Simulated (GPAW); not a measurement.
# As K ELNES/XANES of AlAs (F-43m) from DFT, part 3 of 3

How does the As K edge of AlAs (F-43m) move when the bonds are compressed or stretched?

GPAW 26.7.0; X-ray absorption from dipole matrix elements to empty bands, plane-wave PAW PBE.

So far. Step 4 (Spectrum with FCH, As atom 1): The energy difference (zero at 11902 eV) isn't read as a photon energy: for so heavy an absorber the terms left out (the hole's spin, the functional's error) amount to tens of eV or more. Step 6 (Spectrum with FCH, As atom 1): The scaled spectrum changes by 10 % r.m.s. The highest intensity below 24 eV goes from 6.6 eV (1.38) to 6.8 eV (1.39).

## 8. Spectrum with FCH, As atom 1

Shorter bonds are expected to push antibonding states and scattering resonances up, and longer ones down; the cell is scaled to test that.

Changed against the first core-hole run: volume scale from 1 to 0.97.

Input file xas.py:

```python
import numpy as np
from ase import Atoms
from ase.parallel import parprint, paropen
from gpaw import GPAW, PW, FermiDirac, Mixer, MixerDif, setup_paths
from gpaw.test import gen
setup_paths.insert(0, '.')
gen('As', name='fch1s', xcname='PBE', corehole=(1, 0, 1), write_xml=True)
from gpaw.mpi import world
world.barrier()

atoms = Atoms('As4Al4',
    cell=[[0, 0, 5.60361629],
     [5.60361629, 0, 0],
     [0, 5.60361629, 0]],
    scaled_positions=[[0.75, 0.75, 0.75],
     [0.75, 0.25, 0.25],
     [0.25, 0.25, 0.75],
     [0.25, 0.75, 0.25],
     [0, 0, 0],
     [0, 0.5, 0.5],
     [0.5, 0.5, 0],
     [0.5, 0, 0.5]],
    pbc=True)
atoms.calc = calc = GPAW(legacy_gpaw=True, mode=PW(430, force_complex_dtype=True), xc='PBE', setups={0: 'fch1s'},
    kpts={'size': (3, 3, 3), 'gamma': True}, occupations=FermiDirac(0.02),
    charge=0, mixer=Mixer(0.1, 5, 50), maxiter=150,
    convergence={'density': 0.0001, 'eigenstates': 1e-6}, txt='scf.txt')
energy = atoms.get_potential_energy() + calc.get_reference_energy()
ef = calc.get_fermi_level()
out = dict(energy=energy, fermi=ef, forces=atoms.get_forces().tolist())
parprint(f'all-electron energy {energy:.4f} eV, Fermi level {ef:.4f} eV')
ev = np.array([[calc.get_eigenvalues(k, s) for k in range(len(calc.get_ibz_k_points()))] for s in range(calc.get_number_of_spins())])
out['homo'], out['lumo'], out['counts'] = ev[ev < ef].max(), ev[ev > ef].min(), sorted(set((ev < ef).sum((0, 2)).tolist()))
out['filled'] = (ev[:, 0] < ef).sum(1).tolist()

from ase.units import Ha
from gpaw.xas import dipole_matrix_elements
nb = int(calc.get_number_of_electrons() / 2) + 108
top, nb = nb, nb + 8 + nb // 12
nscf = calc.fixed_density(kpts={'size': (4, 4, 4), 'gamma': True}, nbands=nb,
    convergence={'bands': top, 'eigenstates': 5e-3}, maxiter=60, txt='nscf.txt')
cell = atoms.cell.array
ops = [cell.T @ U.T @ np.linalg.inv(cell.T) for U in nscf.wfs.kd.symmetry.op_scc]
filled = [16]  # bands filled in the ground state, by spin
E = np.arange(-6, 34, 0.1)
fwhm = np.interp(E, [4, 25], [2.14, 3.5])
Y, X, zero, highest = 0, 0, 1e9, 1e9
for spin in range(nscf.get_number_of_spins()):
    wfs = nscf.wfs
    mine = wfs.bd.get_slice()  # this rank's bands
    A = dipole_matrix_elements(wfs.setups[0])
    eps = np.zeros((wfs.kd.nibzkpts, nb))
    d = np.zeros((3, A.shape[1], wfs.kd.nibzkpts, nb), complex)
    for kpt in wfs.kpt_u:
        if kpt.s == spin and 0 in kpt.P_ani:
            eps[kpt.k, mine] = kpt.eps_n * Ha
            d[:, :, kpt.k, mine] = (kpt.weight * wfs.nspins / 2) ** 0.5 * np.inner(A, kpt.P_ani[0])
    world.sum(eps)
    world.sum(d)
    T = np.einsum('amkn,bmkn->abkn', d, d.conj()).real
    T = sum(np.einsum('ai,ijkn,bj->abkn', R, T, R) for R in ops) / len(ops)
    empty = np.ones_like(eps, bool) & (np.arange(nb) >= filled[spin])
    zero, highest = min(zero, eps[empty].min()), min(highest, eps[:, top - 1].min())
    lines = [(eps, T, empty)] if spin == 0 else lines + [(eps, T, empty)]
for eps, T, empty in lines:
    f = np.einsum('aakn->akn', T).reshape(3, -1)
    x = eps.ravel() - zero
    w = np.interp(x, E, fwhm) / 2.35482
    g = np.exp(-0.5 * ((E[:, None] - x) / w) ** 2) / (w * (2 * np.pi) ** 0.5)
    Y = Y + (f * empty.ravel()) @ g.T
    X = X + (f * ~empty.ravel()) @ g.T
out.update(E=E.round(2).tolist(), xas=Y.tolist(), xes=X.tolist(), zero=zero, valid=highest - zero, nk=len(eps), nb=nb)
for i in range(0, len(E), 10):
    parprint(f'{E[i]:7.2f}', *(f'{v:10.3e}' for v in Y[:, i]))
import json
with paropen('out.json', 'w') as f:
    json.dump(out, f)
```

Command:

```sh
OMP_NUM_THREADS=1 mpirun -n 4 gpaw python xas.py
```

Numbers of over 12 decimals in the logs are rounded to 6 here.

Log:

```text
Input parameters:
  convergence: {density: 0.0001,
                eigenstates: 1e-06}
  kpts: {gamma: True,
         size: (3, 3, 3)}
  maxiter: 150
  mixer: {backend: pulay,
          beta: 0.1,
          method: separate,
          nmaxold: 5,
          weight: 50}
  mode: {ecut: 430.0,
         force_complex_dtype: True,
         name: pw}
  occupations: {fixmagmom: False,
                name: fermi-dirac,
[...]
*p    :     0.432165
*d    :     0.000000
--------------------------------

Diagonalizing with gridspacing h=0.050

state   all-electron     PAW
-------------------------------
4s:      -0.971867    -0.972276
4p:      -0.567835    -0.568225
*d:                   -0.128592
*f:                   -0.019690
-------------------------------
all-electron energy -260566.7562 eV, Fermi level 4.9277 eV
[...]
32.00  6.045e-08  6.045e-08  6.045e-08
  33.00  6.470e-08  6.470e-08  6.470e-08
[key lines of the parts left out:]
Converged after 15 iterations.
Dipole moment: (0.289664, 0.289658, 0.289664) |e|*Ang
Free energy:    -52.772988
Fermi level: 4.92773
```

The job ended after 23 s (4 MPI ranks of Intel Xeon Platinum 8375C at 2.90GHz (Ice Lake), shared host; peak memory 0.27 GiB).

```
E (eV)  first run  this run
  -2.0       0.00      0.00
  -1.0       0.02      0.02
   0.0       0.17      0.16
   1.0       0.59      0.56
   2.0       0.97      0.93
   3.0       1.16      1.11
   4.0       1.36      1.33
   5.0       1.30      1.30
   6.0       1.33      1.31
   7.0       1.35      1.37
   8.0       1.14      1.17
   9.0       1.02      1.06
  10.0       0.86      0.90
  11.0       0.82      0.81
  12.0       0.96      0.93
  13.0       1.01      1.03
  14.0       0.91      0.96
  15.0       0.85      0.86
  16.0       0.90      0.89
  17.0       0.96      0.96
  18.0       0.94      0.96
  19.0       0.92      0.92
  20.0       0.95      0.94
  21.0       0.93      0.95
  22.0       0.86      0.89
  23.0       0.84      0.82
  24.0       0.96      0.89
  25.0       1.10      1.06
  26.0       1.11      1.16
  27.0       0.95      1.07
  28.0       0.74      0.86
  29.0       0.60      0.67
```

The scaled spectrum changes by 5 % r.m.s. The highest intensity below 24 eV goes from 6.6 eV (1.38) to 6.8 eV (1.38).

The photon energy of the zero moves by +0.03 eV.

## 9. Reference energy of the supercell

The cell changes for the next run, so it gets a reference energy of its own.

The cell differs from the one that the last finished run ended in (a 5.604 → 5.717 Å, b 5.604 → 5.717 Å, c 5.604 → 5.717 Å).

Input file scf.py:

```python
import numpy as np
from ase import Atoms
from ase.parallel import parprint, paropen
from gpaw import GPAW, PW, FermiDirac, Mixer, MixerDif, setup_paths
from gpaw.test import gen
setup_paths.insert(0, '.')
gen('As', name='nch1s', xcname='PBE', corehole=(1, 0, 0), write_xml=True)
from gpaw.mpi import world
world.barrier()

atoms = Atoms('As4Al4',
    cell=[[0, 0, 5.71685117],
     [5.71685117, 0, 0],
     [0, 5.71685117, 0]],
    scaled_positions=[[0.75, 0.75, 0.75],
     [0.75, 0.25, 0.25],
     [0.25, 0.25, 0.75],
     [0.25, 0.75, 0.25],
     [0, 0, 0],
     [0, 0.5, 0.5],
     [0.5, 0.5, 0],
     [0.5, 0, 0.5]],
    pbc=True)
atoms.calc = calc = GPAW(legacy_gpaw=True, mode=PW(430, force_complex_dtype=True), xc='PBE', setups={0: 'nch1s'},
    kpts={'size': (3, 3, 3), 'gamma': True}, occupations=FermiDirac(0.02),
    charge=0, mixer=Mixer(0.1, 5, 50), maxiter=150,
    convergence={'density': 0.0001, 'eigenstates': 1e-6}, txt='scf.txt')
energy = atoms.get_potential_energy() + calc.get_reference_energy()
ef = calc.get_fermi_level()
out = dict(energy=energy, fermi=ef, forces=atoms.get_forces().tolist())
parprint(f'all-electron energy {energy:.4f} eV, Fermi level {ef:.4f} eV')
ev = np.array([[calc.get_eigenvalues(k, s) for k in range(len(calc.get_ibz_k_points()))] for s in range(calc.get_number_of_spins())])
out['homo'], out['lumo'], out['counts'] = ev[ev < ef].max(), ev[ev > ef].min(), sorted(set((ev < ef).sum((0, 2)).tolist()))
out['filled'] = (ev[:, 0] < ef).sum(1).tolist()
import json
with paropen('out.json', 'w') as f:
    json.dump(out, f)
```

Command:

```sh
OMP_NUM_THREADS=1 mpirun -n 4 gpaw python scf.py
```

Log:

```text
Input parameters:
  convergence: {density: 0.0001,
                eigenstates: 1e-06}
  kpts: {gamma: True,
         size: (3, 3, 3)}
  maxiter: 150
  mixer: {backend: pulay,
          beta: 0.1,
          method: separate,
          nmaxold: 5,
          weight: 50}
  mode: {ecut: 430.0,
         force_complex_dtype: True,
         name: pw}
  occupations: {fixmagmom: False,
                name: fermi-dirac,
[...]
4s(2) :    -0.532368     1.194216
*s    :     0.467632
4p(3) :    -0.190938     1.022597
*p    :     0.809062
*d    :     0.000000
--------------------------------

Diagonalizing with gridspacing h=0.050

state   all-electron     PAW
-------------------------------
4s:      -0.532368    -0.532674
4p:      -0.190938    -0.191179
*d:                    0.035724
*f:                    0.070513
-------------------------------
all-electron energy -272463.0003 eV, Fermi level 4.5212 eV
[key lines of the parts left out:]
Converged after 13 iterations.
Dipole moment: (0.000009, 0.000009, 0.000009) |e|*Ang
Free energy:    -37.412040
Fermi level: 4.52117
```

The job ended after 6.4 s (4 MPI ranks; peak memory 0.19 GiB; 25 s of CPU time).

Reference energy: -272463.000 eV with the cores included.

## 10. Spectrum with FCH, As atom 1

Shorter bonds are expected to push antibonding states and scattering resonances up, and longer ones down; the cell is scaled to test that.

Changed against the first core-hole run: volume scale from 1 to 1.03.

xas.py, as its differences from that of step 8:

```diff
@@ -11,5 +11,5 @@
 atoms = Atoms('As4Al4',
-    cell=[[0, 0, 5.60361629],
-     [5.60361629, 0, 0],
-     [0, 5.60361629, 0]],
+    cell=[[0, 0, 5.71685117],
+     [5.71685117, 0, 0],
+     [0, 5.71685117, 0]],
     scaled_positions=[[0.75, 0.75, 0.75],
@@ -37,3 +37,3 @@
 from gpaw.xas import dipole_matrix_elements
-nb = int(calc.get_number_of_electrons() / 2) + 108
+nb = int(calc.get_number_of_electrons() / 2) + 114
 top, nb = nb, nb + 8 + nb // 12
```

Command:

```sh
OMP_NUM_THREADS=1 mpirun -n 4 gpaw python xas.py
```

Log:

```text
Input parameters:
  convergence: {density: 0.0001,
                eigenstates: 1e-06}
  kpts: {gamma: True,
         size: (3, 3, 3)}
  maxiter: 150
  mixer: {backend: pulay,
          beta: 0.1,
          method: separate,
          nmaxold: 5,
          weight: 50}
  mode: {ecut: 430.0,
         force_complex_dtype: True,
         name: pw}
  occupations: {fixmagmom: False,
                name: fermi-dirac,
[...]
*p    :     0.432165
*d    :     0.000000
--------------------------------

Diagonalizing with gridspacing h=0.050

state   all-electron     PAW
-------------------------------
4s:      -0.971867    -0.972276
4p:      -0.567835    -0.568225
*d:                   -0.128592
*f:                   -0.019690
-------------------------------
all-electron energy -260566.4153 eV, Fermi level 4.3796 eV
[...]
32.00  6.611e-08  6.611e-08  6.611e-08
  33.00  7.273e-08  7.273e-08  7.273e-08
[key lines of the parts left out:]
Converged after 16 iterations.
Dipole moment: (0.286659, 0.286659, 0.286659) |e|*Ang
Free energy:    -52.432083
Fermi level: 4.37958
```

The job ended after 25 s (4 MPI ranks; peak memory 0.27 GiB; 99 s of CPU time).

```
E (eV)  first run  this run
  -2.0       0.00      0.00
  -1.0       0.02      0.02
   0.0       0.17      0.18
   1.0       0.59      0.61
   2.0       0.97      1.00
   3.0       1.16      1.19
   4.0       1.36      1.38
   5.0       1.30      1.31
   6.0       1.33      1.34
   7.0       1.35      1.33
   8.0       1.14      1.12
   9.0       1.02      0.98
  10.0       0.86      0.83
  11.0       0.82      0.84
  12.0       0.96      0.97
  13.0       1.01      0.99
  14.0       0.91      0.87
  15.0       0.85      0.84
  16.0       0.90      0.92
  17.0       0.96      0.95
  18.0       0.94      0.92
  19.0       0.92      0.92
  20.0       0.95      0.95
  21.0       0.93      0.91
  22.0       0.86      0.84
  23.0       0.84      0.88
  24.0       0.96      1.01
  25.0       1.10      1.10
  26.0       1.11      1.02
  27.0       0.95      0.84
  28.0       0.74      0.66
  29.0       0.60      0.56
```

Against the first run the r.m.s. difference is 4 %. Another feature, at 4.2 eV (1.39), becomes the highest below 24 eV; the one at 6.6 eV (1.38) is now at 6.6 eV (1.37).

The photon energy of the zero moves by -0.07 eV.

## 11. Supercell without a hole, the energy reference

The cell changes for the next run, so it gets a reference energy of its own.

The cell differs from the one that the last finished run ended in (a 5.717 → 5.772 Å, b 5.717 → 5.772 Å, c 5.717 → 5.772 Å).

scf.py, as its differences from that of step 9:

```diff
@@ -11,5 +11,5 @@
 atoms = Atoms('As4Al4',
-    cell=[[0, 0, 5.71685117],
-     [5.71685117, 0, 0],
-     [0, 5.71685117, 0]],
+    cell=[[0, 0, 5.77182427],
+     [5.77182427, 0, 0],
+     [0, 5.77182427, 0]],
     scaled_positions=[[0.75, 0.75, 0.75],
```

Command:

```sh
OMP_NUM_THREADS=1 mpirun -n 4 gpaw python scf.py
```

Log:

```text
Input parameters:
  convergence: {density: 0.0001,
                eigenstates: 1e-06}
  kpts: {gamma: True,
         size: (3, 3, 3)}
  maxiter: 150
  mixer: {backend: pulay,
          beta: 0.1,
          method: separate,
          nmaxold: 5,
          weight: 50}
  mode: {ecut: 430.0,
         force_complex_dtype: True,
         name: pw}
  occupations: {fixmagmom: False,
                name: fermi-dirac,
[...]
4s(2) :    -0.532368     1.194216
*s    :     0.467632
4p(3) :    -0.190938     1.022597
*p    :     0.809062
*d    :     0.000000
--------------------------------

Diagonalizing with gridspacing h=0.050

state   all-electron     PAW
-------------------------------
4s:      -0.532368    -0.532674
4p:      -0.190938    -0.191179
*d:                    0.035724
*f:                    0.070513
-------------------------------
all-electron energy -272462.9908 eV, Fermi level 4.2580 eV
[key lines of the parts left out:]
Converged after 13 iterations.
Dipole moment: (-0.000010, -0.000010, -0.000010) |e|*Ang
Free energy:    -37.402510
Fermi level: 4.25799
```

The job ended after 6.5 s (4 MPI ranks; peak memory 0.19 GiB; 25 s of CPU time).

Reference energy: -272462.991 eV with the cores included.

## 12. Spectrum with FCH, As atom 1

Shorter bonds are expected to push antibonding states and scattering resonances up, and longer ones down; the cell is scaled to test that.

Changed against the first core-hole run: volume scale from 1 to 1.06.

xas.py, as its differences from that of step 10:

```diff
@@ -11,5 +11,5 @@
 atoms = Atoms('As4Al4',
-    cell=[[0, 0, 5.71685117],
-     [5.71685117, 0, 0],
-     [0, 5.71685117, 0]],
+    cell=[[0, 0, 5.77182427],
+     [5.77182427, 0, 0],
+     [0, 5.77182427, 0]],
     scaled_positions=[[0.75, 0.75, 0.75],
@@ -37,3 +37,3 @@
 from gpaw.xas import dipole_matrix_elements
-nb = int(calc.get_number_of_electrons() / 2) + 114
+nb = int(calc.get_number_of_electrons() / 2) + 117
 top, nb = nb, nb + 8 + nb // 12
```

Command:

```sh
OMP_NUM_THREADS=1 mpirun -n 4 gpaw python xas.py
```

Log:

```text
Input parameters:
  convergence: {density: 0.0001,
                eigenstates: 1e-06}
  kpts: {gamma: True,
         size: (3, 3, 3)}
  maxiter: 150
  mixer: {backend: pulay,
          beta: 0.1,
          method: separate,
          nmaxold: 5,
          weight: 50}
  mode: {ecut: 430.0,
         force_complex_dtype: True,
         name: pw}
  occupations: {fixmagmom: False,
                name: fermi-dirac,
[...]
*p    :     0.432165
*d    :     0.000000
--------------------------------

Diagonalizing with gridspacing h=0.050

state   all-electron     PAW
-------------------------------
4s:      -0.971867    -0.972276
4p:      -0.567835    -0.568225
*d:                   -0.128592
*f:                   -0.019690
-------------------------------
all-electron energy -260566.1562 eV, Fermi level 4.1319 eV
[...]
32.00  6.958e-08  6.958e-08  6.958e-08
  33.00  7.661e-08  7.661e-08  7.661e-08
[key lines of the parts left out:]
Converged after 16 iterations.
Dipole moment: (0.284491, 0.284491, 0.284491) |e|*Ang
Free energy:    -52.173055
Fermi level: 4.13185
```

Wall time 26 s (4 MPI ranks); peak memory 0.28 GiB; 1.7 min of CPU time.

```
E (eV)  first run  this run
  -2.0       0.00      0.00
  -1.0       0.02      0.02
   0.0       0.17      0.17
   1.0       0.59      0.62
   2.0       0.97      1.02
   3.0       1.16      1.22
   4.0       1.36      1.40
   5.0       1.30      1.33
   6.0       1.33      1.34
   7.0       1.35      1.32
   8.0       1.14      1.10
   9.0       1.02      0.95
  10.0       0.86      0.82
  11.0       0.82      0.86
  12.0       0.96      0.97
  13.0       1.01      0.96
  14.0       0.91      0.85
  15.0       0.85      0.85
  16.0       0.90      0.93
  17.0       0.96      0.94
  18.0       0.94      0.91
  19.0       0.92      0.93
  20.0       0.95      0.95
  21.0       0.93      0.89
  22.0       0.86      0.85
  23.0       0.84      0.92
  24.0       0.96      1.04
  25.0       1.10      1.07
  26.0       1.11      0.94
  27.0       0.95      0.75
  28.0       0.74      0.60
  29.0       0.60      0.54
```

Against the first run the r.m.s. difference is 7 %. Another feature, at 4.2 eV (1.41), becomes the highest below 24 eV; the one at 6.6 eV (1.38) is now at 6.4 eV (1.37).

The photon energy of the zero moves by -0.18 eV.

## 13. The volumes side by side

```
volume  nearest distance (Å)  shift of the zero (eV)  maximum 1 (eV above own zero)  maximum 2 (eV above own zero)  maximum 3 (eV above own zero)  maximum 4 (eV above own zero)
  0.94                 2.401                   +0.04                            4.6                            6.8                           13.4                           26.6
  0.97                 2.426                   +0.03                            4.4                            6.8                           13.0                           26.0
     1                 2.451                   +0.00                            4.2                            6.6                           12.8                           25.6
  1.03                 2.475                   -0.07                            4.2                            6.6                           12.6                           25.0
  1.06                 2.499                   -0.18                            4.2                            6.4                           12.4                           24.6
```

The curves, each shifted by its zero's change so that they share one photon-energy axis, counted from the zero at V × 1:

```
E (eV)  V × 0.94  V × 0.97  V × 1  V × 1.03  V × 1.06
  -2.0      0.00      0.00   0.00      0.00      0.00
  -1.0      0.01      0.02   0.02      0.03      0.03
   0.0      0.13      0.15   0.17      0.20      0.23
   1.0      0.49      0.54   0.59      0.65      0.71
   2.0      0.88      0.92   0.97      1.02      1.06
   3.0      1.06      1.11   1.16      1.21      1.26
   4.0      1.27      1.32   1.36      1.39      1.41
   5.0      1.30      1.30   1.30      1.30      1.31
   6.0      1.29      1.31   1.33      1.34      1.36
   7.0      1.38      1.37   1.35      1.32      1.28
   8.0      1.21      1.17   1.14      1.10      1.07
   9.0      1.10      1.06   1.02      0.97      0.93
  10.0      0.97      0.91   0.86      0.83      0.81
  11.0      0.81      0.81   0.82      0.85      0.88
  12.0      0.89      0.92   0.96      0.98      0.98
  13.0      1.03      1.03   1.01      0.98      0.94
  14.0      1.01      0.96   0.91      0.87      0.84
  15.0      0.90      0.86   0.85      0.85      0.86
  16.0      0.88      0.89   0.90      0.92      0.94
  17.0      0.94      0.96   0.96      0.95      0.94
  18.0      0.97      0.96   0.94      0.92      0.91
  19.0      0.94      0.92   0.92      0.92      0.94
  20.0      0.93      0.94   0.95      0.95      0.94
  21.0      0.96      0.95   0.93      0.91      0.88
  22.0      0.93      0.89   0.86      0.84      0.85
  23.0      0.84      0.83   0.84      0.89      0.94
  24.0      0.83      0.89   0.96      1.02      1.06
  25.0      0.97      1.06   1.10      1.10      1.05
  26.0      1.16      1.16   1.11      1.01      0.91
  27.0      1.19      1.08   0.95      0.82      0.72
  28.0      1.03      0.87   0.74      0.65      0.58
  29.0      0.80      0.67   0.60      0.55      0.54
```

## 14. Outcome

| Property | Result |
| --- | --- |
| absorber and edge | As K, atom 1 of the ground-state input (counted from 1) |
| surroundings | 4 Al at 2.45 Å (tetrahedral, site symmetry -43m) |
| highest intensity below 24 eV | 6.6 eV above the zero, height 1.38 |

From V × 0.94 to V × 1.06 the nearest distance grows by 0.098 Å and the zero moves by -0.22 eV. Above their own zero, the maxima move from 4.6 to 4.2 eV, from 6.8 to 6.4 eV, from 13.4 to 12.4 eV and from 26.6 to 24.6 eV. The one highest in energy moves most, in the direction that the rule ΔE·R² ≈ constant for scattering resonances gives. The As K edge of atom 1, with 4 Al at 2.45 Å (tetrahedral, site symmetry -43m), has its highest intensity of the first 24 eV at 6.6 eV above the zero, 1.4 times the mean level of the first 20 eV (Gaussian full width 2.14 eV up to 4 eV, rising linearly to 3.5 eV at 25 eV). The script folds with a Gaussian, whereas the core hole's own line is a Lorentzian, so the onset is too steep and the first peak too high. The holes are only 5.7 Å apart, so the shape is probably not converged with cell size; no larger cell was run here. Lifetime broadening is put in by hand, and intensities beyond about 20 eV depend on it and on the partial waves. The structure is a published determination, not relaxed.

[Banner, clock and machine lines of the logs are left out without a mark of their own.]

[Logs are printed without paths, hosts, clocks, repeated set-up lines and the standing remarks that a program may print on its own settings, such as how far it seeks lower states.]

[Hosts, paths, dates, database ids (printed as entryN), source tags and the programs' standing remarks are cut or masked in the printed files.]

[Lists of maxima count a maximum above −3 eV only where it reaches 4 % of the highest in the window and stands out from its surroundings by 2 % of it (1.5 % where it reaches 55 %); shoulders and weaker maxima are passed over, and of the rest the first, up to two pre-edge ones and the few strongest are named.]
